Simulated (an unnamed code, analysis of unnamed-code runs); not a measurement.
# monolayer NbS2Br2 with Br_S (site 1), part 2 of 2

We look for the structure, spin, formation energy and gap states of neutral Br_S (site 1) in monolayer NbS2Br2. Model: a cell of 40 host atoms with 1 S taken out and 1 Br put in.

unnamed code; plane-wave PAW DFT, PBE, LDA and PBEsol; supercells relaxed in a periodic cell with vacuum, the primitive cell and the final single points with the Coulomb interaction cut along the normal.

So far. Step 4 (Band edges against the vacuum level): The band edges were searched for over the zone, on the density of this mesh. The valence top lies 5.61 eV and the conduction bottom 4.04 eV below the vacuum level: a gap of 1.57 eV. Step 5 (Relaxing the neutral defect): With the common shift of the atoms taken out, the largest displacement is 0.36 Å, and the sheet with its defect is 0.02 Å thicker than the perfect one.

## Step 6: Energies and states on the vacuum scale

Single points with the cut-off give energies without the images along the normal, and levels against the vacuum; the images in the plane remain.

The cell differs from the one that the last finished run ended in (c 18.000 → 35.000 Å).

Input file q0_M1.point.pbe/input.yaml:

```yaml
crystal:
  lattice:
    - [13.26924358, 0.03893901, 0.0]
    - [-6.5131459, 11.56079366, 0.0]
    - [0.0, 0.0, 35.0]
  atoms:
    - { symbol: Nb, position: [0.00030374, 0.00017738, 0.50044897] }
    - { symbol: Nb, position: [0.1251175, 0.37466702, 0.50019172] }
[... 2 atom lines left out ...]
    - { symbol: Br, position: [0.40044074, 0.27452265, 0.4758761] }
[... 2 atom lines left out ...]
    - { symbol: Br, position: [0.30438793, 0.38791189, 0.5444517] }
[... 13 atom lines left out ...]
    - { symbol: Nb, position: [0.62402628, 0.37222321, 0.49873832] }
[... 3 atom lines left out ...]
    - { symbol: S, position: [0.57612309, 0.45023802, 0.44165761] }
    - { symbol: Br, position: [0.51381446, 0.17846223, 0.54444567] }
[... 3 atom lines left out ...]
    - { symbol: Nb, position: [0.49812127, 0.4981118, 0.49873796] }
[... 8 atom lines left out ...]
    - { symbol: Br, position: [0.82070692, 0.99060577, 0.45614586] }
  periodic: [true, true, false]
basis:
  ecutwfc: 420
  xc_grid: 2
hamiltonian:
  xc: pbe
kpoints:
  mp_grid: { grid: [1, 1, 1] }
magnetization:
  spin_polarized: true
  initial_magnetization: 1
  spin_locking: { lock_magnetization: hard }
scf:
  occupations: { method: fixed }
  max_iter: 60
output:
  forces: true
  eigenvalues: true
  eigenstates: { localisation: true }
  populations: true
  band_densities: [{ bands: [v1, v1] }, { bands: [c1, c1] }]
  write_density: true
  write_potential: true
  volumetric_format: npy
checkpoint:
  write: "../q0_M1.point.pbe.run"
  compress: false
  write_wavefunctions: false
  write_every: 100000
```

The run is started by

```sh
dft run input.yaml --threads 4 --pin off --max-ram 10362MiB --backend cpu --events-out ev --progress --plain --runs-dir out
```

The job ended after 2.7 min (4 threads of Arm Neoverse V1, shared host; peak memory 6.5 GiB).

With the cut-off the largest force on the relaxed structure is 0.018 eV/Å, so the structure stays at rest.

From eigenstates.tsv, first k-point; energies on the run's zero. The participation number counts the atoms that a state is spread over, of 40; bands count from 0.

```
spin  band  energy (eV)  occupation  participation  largest share on  share
down   150       -6.560        1.00           15.5                S3   0.13
down   151       -6.473        1.00           25.5               S25   0.07
down   152       -5.775        1.00           17.7               Nb2   0.09
down   153       -5.679        1.00           10.8               Nb1   0.17
down   154       -5.662        1.00           11.2               Nb2   0.15
down   155       -5.641        1.00           18.8              Nb22   0.09
down   156       -5.078        0.00            4.1               S26   0.44
down   157       -3.968        0.00           24.4               Nb1   0.07
down   158       -3.728        0.00            9.6              Nb22   0.20
down   159       -3.725        0.00           18.7               S24   0.12
down   160       -3.669        0.00           14.9              Nb31   0.13
  up   151       -6.484        1.00           25.0               S25   0.07
  up   152       -5.898        1.00            6.3               S26   0.30
  up   153       -5.738        1.00           16.1               Nb2   0.11
  up   154       -5.685        1.00           12.4               Nb1   0.17
  up   155       -5.666        1.00           11.2              Nb21   0.15
  up   156       -5.613        1.00           14.0              Nb22   0.15
  up   157       -4.018        0.00           25.2               Nb2   0.06
  up   158       -3.733        0.00           18.6               S24   0.12
  up   159       -3.729        0.00            9.5              Nb22   0.21
  up   160       -3.690        0.00           17.0              Nb31   0.11
  up   161       -3.677        0.00           14.5              Nb22   0.13
```

Under PBE at the zone centre alone, the highest filled state is spin up, spread over 14 of 40 atoms, and the lowest empty one, 0.53 eV above it, is spin down, spread over 4 of 40 atoms.

Valence electrons by atom (Löwdin), nearest atoms first, with the excess over far atoms of the same element, which can also hold differences between inequivalent host sites (the log counts sites from 0):

```
atom  distance from the centre (Å)  electrons  excess
 Br5                          0.36      6.943  -0.238
 S26                          2.32      6.062   0.167
Nb31                          2.45     12.523  -0.032
Nb22                          2.45     12.523  -0.032
 Br8                          3.41      7.178  -0.002
Br27                          3.42      7.178  -0.002
 S24                          3.42      5.883  -0.012
Br10                          3.51      7.175  -0.006
```

The largest moments in the atoms' spheres: S26 0.40, Br5 0.18, Br39 0.03, Br30 0.03, S14 0.01, Nb32 0.01 μB.

Spin density in the ca plane at fractional y = 0.301, through the centre, with atoms of Br and S within 0.45 Å of it.

Values in units of 1e-2 e/Å³, 13 rows by 16 columns, each cell a mean:
```
 0.0  0.0  0.0  0.0  0.0  0.0  0.0  0.0  0.0  0.0  0.0  0.0  0.0  0.0  0.0  0.0
 0.0  0.0  0.0  0.0  0.0  0.0  0.0  0.0  0.0  0.0  0.0  0.0  0.0  0.0  0.0  0.0
 0.0  0.0  0.0  0.0  0.0  0.0  0.0  0.0  0.0  0.0  0.0  0.0  0.0  0.0  0.0  0.0
 0.0  0.0  0.0  0.0  0.0  0.0  0.0  0.0  0.0  0.0  0.0  0.0  0.0  0.0  0.0  0.0
 0.0  0.0  0.0  0.0  0.0  0.0  0.0  0.0  0.1  0.1  0.0  0.0  0.0  0.0  0.0  0.0
 0.0  0.0  0.0  0.0  0.0  0.0  0.1 -0.1  0.2  0.1  0.0  0.0  0.0  0.0  0.0  0.0
 0.0  0.0  0.0  0.0  0.0  0.1  0.1  1.3  1.2  0.0  0.0  0.0  0.0  0.0  0.0  0.0
 0.0  0.0  0.0  0.0  0.0  0.0  0.1  6.5  1.3  0.2  0.0  0.0  0.0  0.0  0.0  0.0
 0.0  0.0  0.0  0.0  0.0  0.0  0.1  0.7  0.2  0.3  0.0  0.0  0.0  0.0  0.0  0.0
 0.0  0.0  0.0  0.0  0.0  0.0  0.0  0.0  0.0  0.0  0.0  0.0  0.0  0.0  0.0  0.0
 0.0  0.0  0.0  0.0  0.0  0.0  0.0  0.0  0.0  0.0  0.0  0.0  0.0  0.0  0.0  0.0
 0.0  0.0  0.0  0.0  0.0  0.0  0.0  0.0  0.0  0.0  0.0  0.0  0.0  0.0  0.0  0.0
 0.0  0.0  0.0  0.0  0.0  0.0  0.0  0.0  0.0  0.0  0.0  0.0  0.0  0.0  0.0  0.0
```
Columns run along c (16.0 Å, from fractional 0.25 to 0.70 of the cell), rows up along a (13.3 Å). Atoms in or near the plane, at fractional coordinates: Br at (0.48, 0.40), S at (0.48, 0.93).

Electrostatic potential energy in the ca plane at fractional y = 0.301, through the centre, with atoms of Br and S within 0.45 Å of it. With pseudopotentials it is smooth inside the atoms' cores, unlike the true potential.

Ten even steps from '0' (-21 eV) to '9' (0 eV), each cell a mean:
```
99999999999999999986200047899999999999999999
99999999999999999985000016899999999999999999
99999999999999999986200037899999999999999999
99999999999999999999755688999999999999999999
99999999999999999999999999876789999999999999
99999999999999999999999999864578999999999999
99999999999999999999889999876679999999999999
99999999999999999988777777788899999999999999
99999999999999999998775322578999999999999999
99999999999999999999863000267899999999999999
99999999999999999999874101367889999999999999
99999999999999999999876555788889999999999999
99999999999999999998521257899999999999999999
99999999999999999996100016899999999999999999
99999999999999999996100017899999999999999999
99999999999999999998633478999999999999999999
99999999999999999999988899987789999999999999
99999999999999999999999999875578999999999999
99999999999999999999899999887789999999999999
99999999999999999988777777788899999999999999
99999999999999999988775322578999999999999999
99999999999999999998874000257899999999999999
99999999999999999999875201367889999999999999
99999999999999999988765556788899999999999999
```
Columns run along c (16.0 Å, from fractional 0.25 to 0.70 of the cell; values clipped at the 3rd and 97th percentile), rows up along a (13.3 Å). Atoms in or near the plane, at fractional coordinates: Br at (0.48, 0.40), S at (0.48, 0.93).

Valence density in the ca plane at fractional y = 0.301, through the centre, with atoms of Br and S within 0.45 Å of it. It is the smooth field of the valence electrons, not physical close to the nuclei.

Values in units of 1e-1 e/Å³, 13 rows by 16 columns, each cell a mean:
```
0.0 0.0 0.0 0.0 0.0 0.1 1.1 7.1 8.5 1.8 0.4 0.2 0.0 0.0 0.0 0.0
0.0 0.0 0.0 0.0 0.0 0.0 0.5 5.6 6.8 1.2 0.5 0.2 0.0 0.0 0.0 0.0
0.0 0.0 0.0 0.0 0.0 0.0 0.1 0.6 0.7 1.4 3.9 1.2 0.1 0.0 0.0 0.0
0.0 0.0 0.0 0.0 0.0 0.0 0.5 1.3 0.8 1.5 3.6 1.1 0.1 0.0 0.0 0.0
0.0 0.0 0.0 0.0 0.0 0.1 0.7 2.3 3.6 2.8 1.2 0.4 0.0 0.0 0.0 0.0
0.0 0.0 0.0 0.0 0.0 0.0 0.3 1.2 6.0 5.3 1.8 0.6 0.1 0.0 0.0 0.0
0.0 0.0 0.0 0.0 0.0 0.1 0.5 3.3 5.3 1.5 0.8 0.4 0.1 0.0 0.0 0.0
0.0 0.0 0.0 0.0 0.0 0.0 0.8 8.3 9.4 2.2 0.3 0.1 0.0 0.0 0.0 0.0
0.0 0.0 0.0 0.0 0.0 0.0 0.3 3.3 4.7 1.2 1.5 0.6 0.0 0.0 0.0 0.0
0.0 0.0 0.0 0.0 0.0 0.0 0.2 0.6 0.5 1.4 4.6 1.6 0.1 0.0 0.0 0.0
0.0 0.0 0.0 0.0 0.0 0.1 0.7 2.1 1.6 1.3 1.6 0.6 0.1 0.0 0.0 0.0
0.0 0.0 0.0 0.0 0.0 0.1 0.5 1.8 5.3 5.3 1.6 0.5 0.1 0.0 0.0 0.0
0.0 0.0 0.0 0.0 0.0 0.1 0.6 2.0 4.4 2.8 1.5 0.6 0.1 0.0 0.0 0.0
```
Columns run along c (16.0 Å, from fractional 0.25 to 0.70 of the cell), rows up along a (13.3 Å). Atoms in or near the plane, at fractional coordinates: Br at (0.48, 0.40), S at (0.48, 0.93).

Formation energy from total energies, with S (S12 rings, Pnnm; not the stable S8 form) and Br (solid Br2 (Cmce)) as references:

```
total moment (μB)  formation energy (eV)
                1                   1.20
```

Levels in the gap that spread over about a quarter of the atoms at most (wider ones, and those within about 0.1 eV of an edge, are left out):

```
spin  occupation  above the perfect sheet's valence top (eV)  atoms it spreads over
down        0.00                                        0.53                    4.1
```

## Step 7: The same structures under LDA

LDA on the structures relaxed with PBE shows how much of the energy belongs to the functional at a fixed structure; lattice and atoms are not at rest under it.

q0_M1.point.lda/input.yaml, as its differences from q0_M1.point.pbe/input.yaml of step 6:

```diff
@@ -26,3 +26,3 @@
 hamiltonian:
-  xc: pbe
+  xc: lda
 kpoints:
@@ -39,10 +39,4 @@
   eigenvalues: true
-  eigenstates: { localisation: true }
-  populations: true
-  band_densities: [{ bands: [v1, v1] }, { bands: [c1, c1] }]
-  write_density: true
-  write_potential: true
-  volumetric_format: npy
 checkpoint:
-  write: "../q0_M1.point.pbe.run"
+  write: "../q0_M1.point.lda.run"
   compress: false
```

It took 1.7 min on 4 threads; peak memory 5.9 GiB; 6.8 min of CPU time.

Formation energy from total energies, with S (S12 rings, Pnnm; not the stable S8 form) and Br (solid Br2 (Cmce)) as references:

```
total moment (μB)  formation energy (eV)
                1                   1.10
```

Against PBE the formation energy goes from 1.20 to 1.10 eV.

## Step 8: The same structures under PBEsol

PBEsol on the structures relaxed with PBE shows how much of the energy belongs to the functional at a fixed structure; lattice and atoms are not at rest under it.

q0_M1.point.pbesol/input.yaml, as its differences from q0_M1.point.lda/input.yaml of step 7:

```diff
@@ -26,3 +26,3 @@
 hamiltonian:
-  xc: lda
+  xc: pbesol
 kpoints:
@@ -40,3 +40,3 @@
 checkpoint:
-  write: "../q0_M1.point.lda.run"
+  write: "../q0_M1.point.pbesol.run"
   compress: false
```

It took 2 min on 4 threads; peak memory 6.4 GiB; 7.7 min of CPU time.

Formation energy from total energies, with S (S12 rings, Pnnm; not the stable S8 form) and Br (solid Br2 (Cmce)) as references:

```
total moment (μB)  formation energy (eV)
                1                   1.13
```

Against PBE the formation energy goes from 1.20 to 1.13 eV.

## Step 9: Summary of results

| Item | Value |
| --- | --- |
| valence top of the perfect sheet below vacuum | 5.61 eV |
| gap of the perfect sheet (PBE) | 1.57 eV |
| largest displacement, common shift taken out | 0.36 Å |
| atoms nearest to the centre | Br 0.36, S 2.32, Nb 2.45, Nb 2.45, Br 3.41, Br 3.42, S 3.42 Å |
| formation energy, elements as references (PBE) | 1.20 eV |
| formation energy, elements as references (LDA) | 1.10 eV |
| formation energy, elements as references (PBEsol) | 1.13 eV |
| moment of the lowest state among those obtained | 1 μB |
| levels over 0.1 eV inside the gap, on about a quarter of the atoms or fewer | 1 |

In words: Under PBE the neutral defect costs 1.20 eV against the perfect sheet and the elements' reference phases, with the moment held at 1 μB, the only one obtained. 1 localised Kohn–Sham level lies inside the gap, counting those on about a quarter of the atoms or fewer and clear of the band edges; the lowest empty one is 1.04 eV below the conduction bottom. Across PBE, LDA and PBEsol the formation energy spans 0.10 eV on one structure. Limits: the images lie 13.3 Å apart in the plane; semilocal functionals make the gap too small and spread bound carriers; Kohn–Sham levels are not transition levels, and excitons, strong in sheets, are left out; a free-standing sheet, no substrate.

[Logs are printed without paths, hosts, clocks, repeated set-up lines and the standing remarks that a program may print on its own settings, such as how far it seeks lower states.]

[Hosts, paths, dates, database ids (printed as entryN), source tags and the programs' standing remarks are cut or masked in the printed files.]

[Maps of the electrostatic potential energy from the unnamed code leave out the sawtooth potential of an applied field or a dipole correction, so their vacuum need not be flat.]
